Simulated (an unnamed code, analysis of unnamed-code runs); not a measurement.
**BN (F-43m):Ca_B, thermodynamic levels from a 216-atom cell**

Aim: at which Fermi levels does Ca_B in BN (F-43m) change its charge? The model is a cell of 216 host atoms with 1 B taken out and 1 Ca put in.

Main program and level: unnamed code; place-levels on r2SCAN runs: charge-transition levels and formation energies with image-charge correction and potential alignment at the atomic sites.

### Step 1. The structure

The cell holds 216 atoms: 107 B, 108 N and 1 Ca. Its edges and angles: a = 10.829 Å, b = 10.829 Å, c = 10.829 Å, α = 90.0°, β = 90.0°, γ = 90.0°. It derives from BN (space group F-43m). Nearest the centre at fractional (0.500, 0.500, 0.667): Ca116 at 0.00 Å, N109 at 1.56 Å, N112 at 1.56 Å, N118 at 1.56 Å, N119 at 1.56 Å, B209 at 2.55 Å, B178 at 2.55 Å, B131 at 2.55 Å.

Known beforehand: the electronic dielectric constant, 4.63, and the static one, 6.92, computed on the host (DFPT, PBEsol, on the r2SCAN cell), and a cell off the functional's own equilibrium shifts the ionic part.

The cell's shortest repeat is 10.8 Å.

### Step 2. What was run first

Levels follow from differences of total energies between charge states, each relaxed by itself.

Each atom starts 0.05 Å or so off its site in a random direction: a symmetric start keeps its symmetry, and would miss off-centre moves and Jahn–Teller distortions. Forces are taken at the zone centre alone. The cell holds 1 electron more than the neutral one, with a uniform background that keeps it neutral on the whole.

The sampling was tested on the host first: at the k-points planned (1x1x1 Gamma-centred) its energy lies 0.002 eV an atom from the dense-mesh value, under the bound of 0.02 eV set for this test; that bounds the host's error, not the defect's.

One state's input; the others differ in charge, spin, start and seed, and in occupations where the table says so.

qm1.relax_smeared/input.yaml reads:

```yaml
crystal:
  lattice:
    - [10.82922897, 0.0, 0.0]
    - [0.0, 0.0, -10.82922897]
    - [0.0, 10.82922897, 0.0]
  atoms:
    - { symbol: B, position: [0.0, 0.0, 0.0] }
    - { symbol: B, position: [0.0, 0.16666667, 0.16666667] }
    - { symbol: B, position: [0.16666667, 0.0, 0.16666667] }
    - { symbol: B, position: [0.16666667, 0.16666667, 0.0] }
    - { symbol: "N", position: [0.08333333, 0.08333333, 0.25] }
    - { symbol: "N", position: [0.08333333, 0.25, 0.08333333] }
    - { symbol: "N", position: [0.25, 0.08333333, 0.08333333] }
    - { symbol: "N", position: [0.25, 0.25, 0.25] }
    - { symbol: B, position: [0.0, 0.0, 0.33333333] }
    - { symbol: B, position: [0.0, 0.16666667, 0.5] }
    - { symbol: B, position: [0.16666667, 0.0, 0.5] }
    - { symbol: B, position: [0.16666667, 0.16666667, 0.33333333] }
    - { symbol: "N", position: [0.08333333, 0.08333333, 0.58333333] }
    - { symbol: "N", position: [0.08333333, 0.25, 0.41666667] }
    - { symbol: "N", position: [0.25, 0.08333333, 0.41666667] }
    - { symbol: "N", position: [0.25, 0.25, 0.58333333] }
    - { symbol: B, position: [0.0, 0.0, 0.66666667] }
    - { symbol: B, position: [0.0, 0.16666667, 0.83333333] }
    - { symbol: B, position: [0.16666667, 0.0, 0.83333333] }
    - { symbol: B, position: [0.16666667, 0.16666667, 0.66666667] }
    - { symbol: "N", position: [0.08333333, 0.08333333, 0.91666667] }
    - { symbol: "N", position: [0.08333333, 0.25, 0.75] }
    - { symbol: "N", position: [0.25, 0.08333333, 0.75] }
    - { symbol: "N", position: [0.25, 0.25, 0.91666667] }
    - { symbol: B, position: [0.0, 0.33333333, 0.0] }
    - { symbol: B, position: [0.0, 0.5, 0.16666667] }
    - { symbol: B, position: [0.16666667, 0.33333333, 0.16666667] }
    - { symbol: B, position: [0.16666667, 0.5, 0.0] }
    - { symbol: "N", position: [0.08333333, 0.41666667, 0.25] }
    - { symbol: "N", position: [0.08333333, 0.58333333, 0.08333333] }
    - { symbol: "N", position: [0.25, 0.41666667, 0.08333333] }
    - { symbol: "N", position: [0.25, 0.58333333, 0.25] }
    - { symbol: B, position: [0.0, 0.33333333, 0.33333333] }
    - { symbol: B, position: [0.0, 0.5, 0.5] }
    - { symbol: B, position: [0.16666667, 0.33333333, 0.5] }
    - { symbol: B, position: [0.16666667, 0.5, 0.33333333] }
    - { symbol: "N", position: [0.08333333, 0.41666667, 0.58333333] }
    - { symbol: "N", position: [0.08333333, 0.58333333, 0.41666667] }
    - { symbol: "N", position: [0.25, 0.41666667, 0.41666667] }
    - { symbol: "N", position: [0.25, 0.58333333, 0.58333333] }
    - { symbol: B, position: [0.0, 0.33333333, 0.66666667] }
    - { symbol: B, position: [0.0, 0.5, 0.83333333] }
    - { symbol: B, position: [0.16666667, 0.33333333, 0.83333333] }
    - { symbol: B, position: [0.16666667, 0.5, 0.66666667] }
    - { symbol: "N", position: [0.08333333, 0.41666667, 0.91666667] }
    - { symbol: "N", position: [0.08333333, 0.58333333, 0.75] }
    - { symbol: "N", position: [0.25, 0.41666667, 0.75] }
    - { symbol: "N", position: [0.25, 0.58333333, 0.91666667] }
    - { symbol: B, position: [0.0, 0.66666667, 0.0] }
    - { symbol: B, position: [0.0, 0.83333333, 0.16666667] }
    - { symbol: B, position: [0.16666667, 0.66666667, 0.16666667] }
    - { symbol: B, position: [0.16666667, 0.83333333, 0.0] }
    - { symbol: "N", position: [0.08333333, 0.75, 0.25] }
    - { symbol: "N", position: [0.08333333, 0.91666667, 0.08333333] }
    - { symbol: "N", position: [0.25, 0.75, 0.08333333] }
    - { symbol: "N", position: [0.25, 0.91666667, 0.25] }
    - { symbol: B, position: [0.0, 0.66666667, 0.33333333] }
    - { symbol: B, position: [0.0, 0.83333333, 0.5] }
    - { symbol: B, position: [0.16666667, 0.66666667, 0.5] }
    - { symbol: B, position: [0.16666667, 0.83333333, 0.33333333] }
    - { symbol: "N", position: [0.08333333, 0.75, 0.58333333] }
    - { symbol: "N", position: [0.08333333, 0.91666667, 0.41666667] }
    - { symbol: "N", position: [0.25, 0.75, 0.41666667] }
    - { symbol: "N", position: [0.25, 0.91666667, 0.58333333] }
    - { symbol: B, position: [0.0, 0.66666667, 0.66666667] }
    - { symbol: B, position: [0.0, 0.83333333, 0.83333333] }
    - { symbol: B, position: [0.16666667, 0.66666667, 0.83333333] }
    - { symbol: B, position: [0.16666667, 0.83333333, 0.66666667] }
    - { symbol: "N", position: [0.08333333, 0.75, 0.91666667] }
    - { symbol: "N", position: [0.08333333, 0.91666667, 0.75] }
    - { symbol: "N", position: [0.25, 0.75, 0.75] }
    - { symbol: "N", position: [0.25, 0.91666667, 0.91666667] }
    - { symbol: B, position: [0.33333333, 0.0, 0.0] }
    - { symbol: B, position: [0.33333333, 0.16666667, 0.16666667] }
    - { symbol: B, position: [0.5, 0.0, 0.16666667] }
    - { symbol: B, position: [0.5, 0.16666667, 0.0] }
    - { symbol: "N", position: [0.41666667, 0.08333333, 0.25] }
    - { symbol: "N", position: [0.41666667, 0.25, 0.08333333] }
    - { symbol: "N", position: [0.58333333, 0.08333333, 0.08333333] }
    - { symbol: "N", position: [0.58333333, 0.25, 0.25] }
    - { symbol: B, position: [0.33333333, 0.0, 0.33333333] }
    - { symbol: B, position: [0.33333333, 0.16666667, 0.5] }
    - { symbol: B, position: [0.5, 0.0, 0.5] }
    - { symbol: B, position: [0.5, 0.16666667, 0.33333333] }
    - { symbol: "N", position: [0.41666667, 0.08333333, 0.58333333] }
    - { symbol: "N", position: [0.41666667, 0.25, 0.41666667] }
    - { symbol: "N", position: [0.58333333, 0.08333333, 0.41666667] }
    - { symbol: "N", position: [0.58333333, 0.25, 0.58333333] }
    - { symbol: B, position: [0.33333333, 0.0, 0.66666667] }
    - { symbol: B, position: [0.33333333, 0.16666667, 0.83333333] }
    - { symbol: B, position: [0.5, 0.0, 0.83333333] }
    - { symbol: B, position: [0.5, 0.16666667, 0.66666667] }
    - { symbol: "N", position: [0.41666667, 0.08333333, 0.91666667] }
    - { symbol: "N", position: [0.41666667, 0.25, 0.75] }
    - { symbol: "N", position: [0.58333333, 0.08333333, 0.75] }
    - { symbol: "N", position: [0.58333333, 0.25, 0.91666667] }
    - { symbol: B, position: [0.33333333, 0.33333333, 0.0] }
    - { symbol: B, position: [0.33333333, 0.5, 0.16666667] }
    - { symbol: B, position: [0.5, 0.33333333, 0.16666667] }
    - { symbol: B, position: [0.5, 0.5, 0.0] }
    - { symbol: "N", position: [0.41666667, 0.41666667, 0.25] }
    - { symbol: "N", position: [0.41666667, 0.58333333, 0.08333333] }
    - { symbol: "N", position: [0.58333333, 0.41666667, 0.08333333] }
    - { symbol: "N", position: [0.58333333, 0.58333333, 0.25] }
    - { symbol: B, position: [0.33333333, 0.33333333, 0.33333333] }
    - { symbol: B, position: [0.33333333, 0.5, 0.5] }
    - { symbol: B, position: [0.5, 0.33333333, 0.5] }
    - { symbol: B, position: [0.5, 0.5, 0.33333333] }
    - { symbol: "N", position: [0.41666667, 0.41666667, 0.58333333] }
    - { symbol: "N", position: [0.41666667, 0.58333333, 0.41666667] }
    - { symbol: "N", position: [0.58333333, 0.41666667, 0.41666667] }
    - { symbol: "N", position: [0.58333333, 0.58333333, 0.58333333] }
    - { symbol: B, position: [0.33333333, 0.33333333, 0.66666667] }
    - { symbol: B, position: [0.33333333, 0.5, 0.83333333] }
    - { symbol: B, position: [0.5, 0.33333333, 0.83333333] }
    - { symbol: Ca, position: [0.5, 0.5, 0.66666667] }
    - { symbol: "N", position: [0.41666667, 0.41666667, 0.91666667] }
    - { symbol: "N", position: [0.41666667, 0.58333333, 0.75] }
    - { symbol: "N", position: [0.58333333, 0.41666667, 0.75] }
    - { symbol: "N", position: [0.58333333, 0.58333333, 0.91666667] }
    - { symbol: B, position: [0.33333333, 0.66666667, 0.0] }
    - { symbol: B, position: [0.33333333, 0.83333333, 0.16666667] }
    - { symbol: B, position: [0.5, 0.66666667, 0.16666667] }
    - { symbol: B, position: [0.5, 0.83333333, 0.0] }
    - { symbol: "N", position: [0.41666667, 0.75, 0.25] }
    - { symbol: "N", position: [0.41666667, 0.91666667, 0.08333333] }
    - { symbol: "N", position: [0.58333333, 0.75, 0.08333333] }
    - { symbol: "N", position: [0.58333333, 0.91666667, 0.25] }
    - { symbol: B, position: [0.33333333, 0.66666667, 0.33333333] }
    - { symbol: B, position: [0.33333333, 0.83333333, 0.5] }
    - { symbol: B, position: [0.5, 0.66666667, 0.5] }
    - { symbol: B, position: [0.5, 0.83333333, 0.33333333] }
    - { symbol: "N", position: [0.41666667, 0.75, 0.58333333] }
    - { symbol: "N", position: [0.41666667, 0.91666667, 0.41666667] }
    - { symbol: "N", position: [0.58333333, 0.75, 0.41666667] }
    - { symbol: "N", position: [0.58333333, 0.91666667, 0.58333333] }
    - { symbol: B, position: [0.33333333, 0.66666667, 0.66666667] }
    - { symbol: B, position: [0.33333333, 0.83333333, 0.83333333] }
    - { symbol: B, position: [0.5, 0.66666667, 0.83333333] }
    - { symbol: B, position: [0.5, 0.83333333, 0.66666667] }
    - { symbol: "N", position: [0.41666667, 0.75, 0.91666667] }
    - { symbol: "N", position: [0.41666667, 0.91666667, 0.75] }
    - { symbol: "N", position: [0.58333333, 0.75, 0.75] }
    - { symbol: "N", position: [0.58333333, 0.91666667, 0.91666667] }
    - { symbol: B, position: [0.66666667, 0.0, 0.0] }
    - { symbol: B, position: [0.66666667, 0.16666667, 0.16666667] }
    - { symbol: B, position: [0.83333333, 0.0, 0.16666667] }
    - { symbol: B, position: [0.83333333, 0.16666667, 0.0] }
    - { symbol: "N", position: [0.75, 0.08333333, 0.25] }
    - { symbol: "N", position: [0.75, 0.25, 0.08333333] }
    - { symbol: "N", position: [0.91666667, 0.08333333, 0.08333333] }
    - { symbol: "N", position: [0.91666667, 0.25, 0.25] }
    - { symbol: B, position: [0.66666667, 0.0, 0.33333333] }
    - { symbol: B, position: [0.66666667, 0.16666667, 0.5] }
    - { symbol: B, position: [0.83333333, 0.0, 0.5] }
    - { symbol: B, position: [0.83333333, 0.16666667, 0.33333333] }
    - { symbol: "N", position: [0.75, 0.08333333, 0.58333333] }
    - { symbol: "N", position: [0.75, 0.25, 0.41666667] }
    - { symbol: "N", position: [0.91666667, 0.08333333, 0.41666667] }
    - { symbol: "N", position: [0.91666667, 0.25, 0.58333333] }
    - { symbol: B, position: [0.66666667, 0.0, 0.66666667] }
    - { symbol: B, position: [0.66666667, 0.16666667, 0.83333333] }
    - { symbol: B, position: [0.83333333, 0.0, 0.83333333] }
    - { symbol: B, position: [0.83333333, 0.16666667, 0.66666667] }
    - { symbol: "N", position: [0.75, 0.08333333, 0.91666667] }
    - { symbol: "N", position: [0.75, 0.25, 0.75] }
    - { symbol: "N", position: [0.91666667, 0.08333333, 0.75] }
    - { symbol: "N", position: [0.91666667, 0.25, 0.91666667] }
    - { symbol: B, position: [0.66666667, 0.33333333, 0.0] }
    - { symbol: B, position: [0.66666667, 0.5, 0.16666667] }
    - { symbol: B, position: [0.83333333, 0.33333333, 0.16666667] }
    - { symbol: B, position: [0.83333333, 0.5, 0.0] }
    - { symbol: "N", position: [0.75, 0.41666667, 0.25] }
    - { symbol: "N", position: [0.75, 0.58333333, 0.08333333] }
    - { symbol: "N", position: [0.91666667, 0.41666667, 0.08333333] }
    - { symbol: "N", position: [0.91666667, 0.58333333, 0.25] }
    - { symbol: B, position: [0.66666667, 0.33333333, 0.33333333] }
    - { symbol: B, position: [0.66666667, 0.5, 0.5] }
    - { symbol: B, position: [0.83333333, 0.33333333, 0.5] }
    - { symbol: B, position: [0.83333333, 0.5, 0.33333333] }
    - { symbol: "N", position: [0.75, 0.41666667, 0.58333333] }
    - { symbol: "N", position: [0.75, 0.58333333, 0.41666667] }
    - { symbol: "N", position: [0.91666667, 0.41666667, 0.41666667] }
    - { symbol: "N", position: [0.91666667, 0.58333333, 0.58333333] }
    - { symbol: B, position: [0.66666667, 0.33333333, 0.66666667] }
    - { symbol: B, position: [0.66666667, 0.5, 0.83333333] }
    - { symbol: B, position: [0.83333333, 0.33333333, 0.83333333] }
    - { symbol: B, position: [0.83333333, 0.5, 0.66666667] }
    - { symbol: "N", position: [0.75, 0.41666667, 0.91666667] }
    - { symbol: "N", position: [0.75, 0.58333333, 0.75] }
    - { symbol: "N", position: [0.91666667, 0.41666667, 0.75] }
    - { symbol: "N", position: [0.91666667, 0.58333333, 0.91666667] }
    - { symbol: B, position: [0.66666667, 0.66666667, 0.0] }
    - { symbol: B, position: [0.66666667, 0.83333333, 0.16666667] }
    - { symbol: B, position: [0.83333333, 0.66666667, 0.16666667] }
    - { symbol: B, position: [0.83333333, 0.83333333, 0.0] }
    - { symbol: "N", position: [0.75, 0.75, 0.25] }
    - { symbol: "N", position: [0.75, 0.91666667, 0.08333333] }
    - { symbol: "N", position: [0.91666667, 0.75, 0.08333333] }
    - { symbol: "N", position: [0.91666667, 0.91666667, 0.25] }
    - { symbol: B, position: [0.66666667, 0.66666667, 0.33333333] }
    - { symbol: B, position: [0.66666667, 0.83333333, 0.5] }
    - { symbol: B, position: [0.83333333, 0.66666667, 0.5] }
    - { symbol: B, position: [0.83333333, 0.83333333, 0.33333333] }
    - { symbol: "N", position: [0.75, 0.75, 0.58333333] }
    - { symbol: "N", position: [0.75, 0.91666667, 0.41666667] }
    - { symbol: "N", position: [0.91666667, 0.75, 0.41666667] }
    - { symbol: "N", position: [0.91666667, 0.91666667, 0.58333333] }
    - { symbol: B, position: [0.66666667, 0.66666667, 0.66666667] }
    - { symbol: B, position: [0.66666667, 0.83333333, 0.83333333] }
    - { symbol: B, position: [0.83333333, 0.66666667, 0.83333333] }
    - { symbol: B, position: [0.83333333, 0.83333333, 0.66666667] }
    - { symbol: "N", position: [0.75, 0.75, 0.91666667] }
    - { symbol: "N", position: [0.75, 0.91666667, 0.75] }
    - { symbol: "N", position: [0.91666667, 0.75, 0.75] }
    - { symbol: "N", position: [0.91666667, 0.91666667, 0.91666667] }
  host:
    repeats: [3, 3, 3]
    atoms:
      - { symbol: B, position: [0.0, 0.0, 0.0] }
      - { symbol: B, position: [0.0, 0.5, 0.5] }
      # ... 6 more atoms of the perfect host
total_charge: -1
basis:
  ecutwfc: 500
  xc_grid: 2
hamiltonian:
  xc: r2scan
kpoints:
  mp_grid: { grid: [1, 1, 1] }
scf:
  occupations: { method: fermi_dirac, width: 0.01 }
  max_iter: 60
output:
  forces: true
  charged_corrections:
    epsilon: 4.63
    static_epsilon: 6.92
    defect_position: [0.5, 0.5, 0.666667]
relax:
  f_tol: 0.01
  max_steps: 80
  random_displacement: { amplitude: 0.05, seed: 6372 }
checkpoint:
  write: "../qm1.relax_smeared.run"
  compress: false
  write_wavefunctions: true
  write_every: 100000
```

Run with:

```
$ dft run input.yaml --threads 12 --pin off --max-ram 56524MiB --backend cuda --events-out ev --progress --plain --runs-dir out
```

The run of this state that the levels use, under r2SCAN:

qm1.point/input.yaml reads:

```yaml
crystal:
  checkpoint: "../qm1.relax_smeared.run"
  host: checkpoint
total_charge: -1
basis:
  ecutwfc: 500
  xc_grid: 2
hamiltonian:
  xc: r2scan
kpoints:
  mp_grid: { grid: [1, 1, 1] }
scf:
  occupations: { method: fermi_dirac, width: 0.01 }
  max_iter: 60
output:
  forces: true
  eigenvalues: true
  charged_corrections:
    epsilon: 4.63
    static_epsilon: 6.92
    defect_position: [0.5, 0.5, 0.666667]
  eigenstates: { localisation: true }
  populations: true
  band_densities: [{ bands: [v1, v1] }, { bands: [c1, c1] }]
  write_density: true
  write_potential: true
  volumetric_format: npy
checkpoint:
  read: "../qm1.relax_smeared.run"
  write: "../qm1.point.run"
  compress: false
  write_wavefunctions: false
  write_every: 100000
```

Relaxations under r2SCAN at the zone centre alone; times on 1 × NVIDIA GB200 with 12 threads of Arm Neoverse V2, shared host:

```csv
charge,moment (μB),occupations,outcome,steps,largest displacement against the far atoms (Å),time
0,1,fermi-dirac,converged,11,0.48,24 s
−1,0,fermi-dirac,converged,7,0.40,11 s
```

Single points under r2SCAN at the zone centre alone; times on 1 × NVIDIA GB200 with 12 threads of Arm Neoverse V2, shared host:

```csv
charge,moment (μB),occupations,outcome,time
0,1,fermi-dirac,converged,18 s
−1,0,fermi-dirac,converged,3.9 s
```

Distances (Å) from Ca116 to the nearest atoms after relaxation with r2SCAN:

```csv
charge,moment (μB),1.,2.,3.,4.,5.,6.
−1,0,N 1.96,N 1.96,N 1.96,N 1.96,B 2.62,B 2.62
0,1,N 1.93,N 1.93,N 2.00,N 2.00,B 2.50,B 2.50
```

[end of part 1 of 2]

[Logs are printed without paths, hosts, clocks, repeated set-up lines and the standing remarks that a program may print on its own settings, such as how far it seeks lower states.]

[Hosts, paths, dates, database ids (printed as entryN), source tags and the programs' standing remarks are cut or masked in the printed files.]

[Where a table of states has a column of steps, it counts the stored structures, which are thinned; the runs took as many ionic steps or more.]

[A defect's name tells the site on which it was built; relaxed atoms can leave that site.]

[For some hosts the program warned that the k-mesh of the response run may be too coarse for force constants and the static dielectric constant; such warnings are not shown here.]
